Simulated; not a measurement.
# In_Si in Si3N4 (P6_3/m), charge 0, part 2 of 2

Wanted: the geometry of In_Si at charge 0 in Si3N4 (P6_3/m), and the states that it brings. We take a cell of 126 host atoms with 1 Si taken out and 1 In put in.

Plane-wave PAW DFT, PBEsol; relaxation and single points of a defect supercell.

So far: The structure; Relaxation, PBEsol.

## 3. Levels and charges at this geometry

Level of this step: plane-wave PAW DFT, PBEsol; single point of a neutral defect supercell on the structure relaxed with PBEsol; PAW set soft_1.

Defect states can disperse in a cell of this size, so the energy is taken again at a 2×2×2 shifted mesh, on the relaxed structure. This run also reports how far each state near the gap is spread, and the spin density at the nuclei.

The sampling is now a 2×2×2 shifted mesh.

q0_M1.point/input.yaml reads:

```yaml
crystal:
  checkpoint: "../q0_M1.relax.run"
  host: checkpoint
basis:
  ecutwfc: 420
  xc_grid: 2
hamiltonian:
  xc: pbesol
  pseudopotentials: { kind: paw, paw: { folder: soft_1 }, xc_functional: pbe }
kpoints:
  mp_grid: { grid: [2, 2, 2], shift: [0.5, 0.5, 0.5] }
magnetization:
  spin_polarized: true
  initial_magnetization: 1
  spin_locking: { lock_magnetization: hard }
scf:
  occupations: { method: fermi_dirac, width: 0.01 }
  max_iter: 60
output:
  forces: true
  eigenvalues: true
  charged_corrections:
    epsilon: [4.29, 4.29, 4.37]
    static_epsilon: [8.29, 8.29, 8.25]
    defect_position: [0.352834, 0.473222, 0.583333]
  eigenstates: { localisation: true }
  populations: true
  efg: {}
checkpoint:
  read: "../q0_M1.relax.run"
  write: "../q0_M1.point.run"
  compress: false
  write_wavefunctions: false
  write_every: 100000
```

Command:

```
> dft run input.yaml --threads 4 --pin off --max-ram 15073MiB --backend cpu --events-out ev --progress --plain --runs-dir out
```

Numbers of over 12 decimals in the logs are rounded to 6 here.

The log of the run:

```text
[...]
crystal.checkpoint: the structure is that of <dir>, a `relax` run, at its step 6: its result, under pbesol at a charge of 0 e; 126 atoms read, 0 with a starting moment; crystal.structure_sha256 for this input is
In: output.efg is read without spin–orbit coupling, which moves field gradients at and beside such atoms by some per cent and up to a factor of two; PAW files take it under magnetization.noncollinear and magnetization.spin_orbit
[...]
Crystal: 126 atoms, lattice volume = 1318.628 Å³
Basis set: ecut = 420 eV, 25805 PW (Γ), exchange–correlation on 180×180×120 points (8 copies of the dense FFT grid, shifted against one another)
Bands: 419, of which v1, the nominal top of the filled ones, is band 293 counted from 1 (292 counted from 0)
Symmetry: 1 space group operations
[...]
k-points: 4 of 8 (time reversal used)
[...]
Stability of the state it starts from, as read at its close in the collinear treatment: not read negative (Ritz values of 1 − χ₀K, real part plus size of imaginary part, from 1.0 to 1.1, by its mixing steps under no symmetry); [...]
Starting moments: Σ|m| = 1 μB on 126 of 126 sites; this step starts from the density that it was given
[...]
iter 1 solved again at ethr=3.06e-5 eV; its pass at ethr=3.10e-3 eV (dr2=1.79e-1 eV) is discarded
[...]
SCF iter  15: F=-65862.366082 eV  HF=-65862.366082 eV  |F-HF|=9.87e-9  |Δ(HF+E_count)|=   3.90e-9  Δρ=2.83e-7 (↑2.15e-7 ↓2.83e-7)  dr2=1.41e-8  dr2_m=2.24e-10  M=1.000 μB ∫|m|=1.083 μB  ethr=9.73e-12  ⟨swp⟩=3.1  Hψ=7299  notcnv=0
SCF 1 converged in 15 iterations: F = -65862.366082 eV  dr2 = 1.41e-8
[...]
SCF converged after 15 iterations
[...]
Magnetization: 1.0000 μB (293.0000 up, 292.0000 down)
Absolute magnetization: 1.0843 μB (∫|ρ↑−ρ↓|, with the PAW one-centre terms)
[...]
Per-site moments (μB) at R_I (Å): [(-8.136513863693657e-5, 0.711602), (-0.000107327, 0.686843), (-8.72531497224583e-5, 0.710193), [... 123 left out ...]
Free energy (F): -65862.366082 eV
[...]
Internal energy: -65862.359204 eV  (E = F + TS)
E sigma→0 (E₀):  -65862.362643 eV
Entropy (-TS):   -0.006878 eV (-0.055 meV/atom)
Fermi energy:    8.121975 (↑ 10.430341, ↓ 8.121975) eV
[...]
--- Forces (eV/Å), atoms counted from 1 ---
  atom   1  Si     0.03247618    -0.03128264    -0.00351980
  atom   2  Si     0.07718153    -0.07388273     0.02681218
  [... 41 atoms left out ...]
  atom  44  In     0.04943288    -0.06461163    -0.02952416
  [... 7 atoms left out ...]
  atom  52  Si     0.00129169     0.16135788    -0.01210463
  [... 3 atoms left out ...]
  atom  56  Si    -0.13840301    -0.07738715    -0.01486907
  [... 5 atoms left out ...]
  atom  62  N      0.03927924    -0.03223700     0.00642181
  [... 4 atoms left out ...]
  atom  67  N     -0.02476226    -0.01294591     0.00517403
  [... 3 atoms left out ...]
  atom  71  N     -0.02165608     0.08901024     0.00411162
  [... 11 atoms left out ...]
  atom  83  N      0.01763599     0.03673430     0.00669518
  [... 2 atoms left out ...]
  atom  86  Si     0.12206894    -0.09969223     0.00553937
  [... 26 atoms left out ...]
  atom 113  N     -0.02300843     0.08395699    -0.00085745
  [... 13 atoms left out ...]
  max |Σ_I F_I| component: 1.05e-5 eV/Å
--- PAW observables at the nuclei: V_zz in 10²¹ V/m², potentials from the cell's mean, atoms counted from 1 ---
  [... 2 lines on atoms farther from the defect left out ...]
  atom   2  Si V_zz =    +1.718348   η = 0.9838   by run symmetry: allowed
            electrostatic potential = -1360.380359 V   contact ρ = 12820.499432 e/Å³   contact ρ_s (e/Å³): all electrons -0.033211, valence -0.032774
  [... 82 lines on atoms farther from the defect left out ...]
  atom  44  In V_zz =    +4.431315   η = 0.7830   by run symmetry: allowed
[...]
atom  52  Si V_zz =    -1.314580   η = 0.3146   by run symmetry: allowed
[...]
atom  56  Si V_zz =    +1.982838   η = 0.5360   by run symmetry: allowed
[...]
atom  62  N  V_zz =    +1.484758   η = 0.6133   by run symmetry: allowed
[...]
atom  67  N  V_zz =    -3.622044   η = 0.2776   by run symmetry: allowed
[...]
atom  71  N  V_zz =    -3.471801   η = 0.2347   by run symmetry: allowed
[...]
atom  83  N  V_zz =    -4.631732   η = 0.0321   by run symmetry: allowed
[...]
atom  86  Si V_zz =    -1.727828   η = 0.9951   by run symmetry: allowed
[...]
atom 113  N  V_zz =    -3.476540   η = 0.2413   by run symmetry: allowed
[...]
--- Band table (eV; the first three rows and the last of 8) ---
[...]
[... further k-points left out ...]
--- Löwdin populations: 126 sites ---
  site symbol       q [e]    m [muB]
     0     Si      2.6413    -0.0007
     1     Si      2.6491    -0.0023
  [... 41 atoms left out ...]
    43     In     12.0123    -0.0056
  [... 7 atoms left out ...]
    51     Si      2.6406    -0.0028
  [... 3 atoms left out ...]
    55     Si      2.6420    -0.0040
  [... 5 atoms left out ...]
    61      N      5.8717     0.1891
  [... 4 atoms left out ...]
    66      N      5.9156     0.0450
  [... 3 atoms left out ...]
    70      N      5.9234     0.0308
  [... 11 atoms left out ...]
    82      N      5.8883     0.0066
  [... 2 atoms left out ...]
    85     Si      2.6492    -0.0024
  [... 26 atoms left out ...]
   112      N      5.9239     0.0297
  [... 13 atoms left out ...]
  spilling = 0.013811 (of n_electrons = 585.000000)
```

Elapsed: 11 min, on 4 threads of Arm Neoverse V1, shared host; peak memory 10 GiB.

The column dr2 measures how far the density is from self-consistency, as an energy; F and HF (Harris–Foulkes) agree once it is small.

Under PBEsol at a 2×2×2 shifted mesh the largest force component on this structure is 0.16 eV/Å, so it isn't at rest in these settings.

From eigenstates.tsv, first k-point; energies on the run's zero. The participation number counts the atoms that a state is spread over, of 126; bands count from 0.

```
spin  band  energy (eV)  occupation  participation  largest share on  share
down   287        7.761        1.00           39.9              N106   0.09
down   288        7.817        1.00           41.6               N71   0.08
down   289        7.877        1.00           48.1               N64   0.06
down   290        7.939        1.00           42.5               N66   0.07
down   291        8.039        1.00           27.7               N67   0.13
down   292        8.117        0.61            9.2               N62   0.28
down   293       12.764        0.00           95.0              Si98   0.02
down   294       12.827        0.00          111.6              Si53   0.02
down   295       12.866        0.00          100.2              Si13   0.03
down   296       13.027        0.00           91.5              Si56   0.02
down   297       13.051        0.00           92.0              Si56   0.03
  up   287        7.719        1.00           47.0              N106   0.07
  up   288        7.769        1.00           40.8               N71   0.09
  up   289        7.829        1.00           36.7               N23   0.06
  up   290        7.882        1.00           35.8               N24   0.07
  up   291        7.942        1.00           53.4               N62   0.07
  up   292        8.011        1.00           32.0               N67   0.11
  up   293       12.760        0.00           94.8              Si98   0.02
  up   294       12.823        0.00          111.9              Si53   0.02
  up   295       12.863        0.00          100.2              Si13   0.03
  up   296       13.025        0.00           90.7              Si56   0.02
  up   297       13.048        0.00           93.2              Si56   0.03
```

Löwdin populations of the atoms near the centre, and their excess over far atoms of the same element, which can also hold differences between inequivalent host sites (the log counts sites from 0):

```
atom  distance from the centre (Å)  electrons  excess
In44                          0.07     12.012       -
 N67                          1.97      5.916   0.013
 N62                          2.02      5.872  -0.031
N113                          2.03      5.924   0.021
 N71                          2.03      5.923   0.020
Si86                          2.94      2.649   0.007
 Si2                          2.95      2.649   0.007
 N83                          3.06      5.888  -0.015
```

The largest moments in the atoms' spheres: N62 0.12, N104 0.05, N20 0.05, N67 0.03, N22 0.02, N71 0.02 μB.

Contact couplings A = (2/3) μ0 ge μB gN μN ρs / (2S h), for each element's most abundant magnetic isotope:

```
atom  isotope  distance from the centre (Å)  contact spin density (e/Å³)  A (MHz)
In44    115In                          0.07                       -0.342    -49.9
Si56     29Si                          3.10                      -0.0597      7.9
Si52     29Si                          3.12                      -0.0583      7.7
Si86     29Si                          2.94                      -0.0335      4.4
 Si2     29Si                          2.95                      -0.0332      4.4
 N62      14N                          2.02                       0.0751      3.6
Si94     29Si                          4.17                      -0.0248      3.3
Si10     29Si                          4.18                      -0.0242      3.2
Si98     29Si                          4.18                      -0.0226      3.0
Si14     29Si                          4.18                      -0.0221      2.9
```

From the caveats of place-levels on the PBEsol run of this state at a 2×2×2 shifted mesh, each cut to its opening words:

- charge 0 (1 μB): its displacements don't fall off away from the defect: farther atoms stand 0.026 Å off the host's places

## 4. What came out

* charge: 0
* total moment: 1.00 μB, locked in the input
* energy gained in the first finished relaxation of this state as set up: 9.28 eV, from the randomly displaced start
* largest displacement from the ideal sites: 0.29 Å
* neighbours of In44: N 2.00, N 2.00, N 2.03, N 2.03, Si 2.94, Si 2.95 Å
* move of In44 off its site: 0.07 Å
* states at the filling edge: filled in part
* largest moment in an atom's sphere: 0.12 μB on N62

What this shows: At charge 0 the cell relaxes by 9.28 eV from its start (a figure that depends in part on that start) in its first finished relaxation; after the last one (PBEsol) atoms stand up to 0.29 Å from the ideal sites. place-levels (PBEsol) holds charge 0 at 1 μB, and puts (+1/0) at 0.00 eV (with band filling) and (0/−1) at 0.11 eV above the valence top, with a gap of 4.19 eV. The energy fell by 9.283 eV from the randomly displaced start; against the sites as typed, N62 ends farthest off, by 0.29 Å, once the mean shift is taken out. Under PBEsol at a 2×2×2 shifted mesh, some levels at the filling edge are filled in part, under a smearing of 0.01 eV. What this leaves open: the images are only 8.7 Å apart; PBEsol makes the gap too small and tends to spread out bound carriers; spin–orbit coupling, which can matter with heavy atoms, is left out; force components of up to 0.16 eV/Å remain in a run at the final settings.

[Logs are printed without paths, hosts, clocks, repeated set-up lines and the standing remarks that a program may print on its own settings, such as how far it seeks lower states.]

[Hosts, paths, dates, database ids (printed as entryN), source tags and the programs' standing remarks are cut or masked in the printed files.]

[A defect's name tells the site on which it was built; relaxed atoms can leave that site.]

[For some hosts the program warned that the k-mesh of the response run may be too coarse for force constants and the static dielectric constant; such warnings are not shown here.]
